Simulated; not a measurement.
Consider SiC (Moissanite).

```cif
data_structure
_symmetry_space_group_name_H-M 'P 1'
_symmetry_Int_Tables_number 1
_cell_length_a 3.0810
_cell_length_b 3.0810
_cell_length_c 15.1248
_cell_angle_alpha 90.000
_cell_angle_beta 90.000
_cell_angle_gamma 120.000
_cell_volume 124.34
loop_
_atom_site_label
_atom_site_type_symbol
_atom_site_fract_x
_atom_site_fract_y
_atom_site_fract_z
_atom_site_occupancy
Si1 Si 0.00000 0.00000 0.00000 1
Si2 Si 0.00000 0.00000 0.50000 1
Si3 Si 0.33333 0.66667 0.16640 1
Si4 Si 0.66667 0.33333 0.66640 1
Si5 Si 0.66667 0.33333 0.33290 1
Si6 Si 0.33333 0.66667 0.83290 1
C7 C 0.33333 0.66667 0.04120 1
C8 C 0.66667 0.33333 0.54120 1
C9 C 0.66667 0.33333 0.20800 1
C10 C 0.33333 0.66667 0.70800 1
C11 C 0.00000 0.00000 0.37460 1
C12 C 0.00000 0.00000 0.87460 1
```

The cell and positions come from the Crystallography Open Database and are kept as given unless a step says otherwise. PAW set soft_2, made with PBE.

Gaps computed with an electronic-structure code without a self-energy: PBE 2.01 eV, r2SCAN 2.38 eV, HSE06 2.90 eV and PBE0 3.63 eV.

Question: Estimate the G0W0@PBE gap with 6×6×2 mesh, 571 empty bands, screening to 160 eV, default PAW files.

About 2.86 eV: on its mesh the run moves the gap from 2.01 eV by +0.85 eV. Among the scalar-relativistic levels given, HSE06 is nearest (+0.04 eV). Bands and cutoff are finite, so the gap is not at the basis limit. The miss can reach some tenths of an eV and take either sign; the mesh is an error of its own.

Wall times in the study that this comes from, which may hold more runs than are used here (SiC, 12 atoms), all on 1 × NVIDIA H100 80GB HBM3 (shared by up to 6 runs) with 3 threads of AMD EPYC 7R13 (Zen 3), shared host:

| run | level | k-mesh | cutoff | empty bands | screening cutoff | frequencies | wall time |
| --- | --- | --- | --- | --- | --- | --- | --- |
| SCF and bands | PBE | 12×12×2 | 420 eV | – | – | – | 7.6 s |
| G0W0 | PBE | 6×6×2 | 420 eV | 571 | 160 eV | contour deformation | 74 s |
| SCF and bands | HSE06 | 6×6×2 | 420 eV | – | – | – | 29 s |
| SCF and bands | r2SCAN | 12×12×2 | 500 eV | – | – | – | 7.2 s |
| SCF and bands | PBE0 | 6×6×2 | 420 eV | – | – | – | 32 s |

[Paths, hosts, dates, memory and timing lines, banners, echoed tables and standing remarks are left out of the program output.]

[Logs are printed without paths, hosts, clocks, repeated set-up lines and the standing remarks that a program may print on its own settings, such as how far it seeks lower states.]

[Runs of the session that timed out or met a known fault of the program may be left out.]

[Cells called generated may have been cut or substituted from an entry of the Crystallography Open Database or the Materials Project.]

[Hosts, paths, dates, database ids (printed as entryN), source tags and the programs' standing remarks are cut or masked in the printed files.]
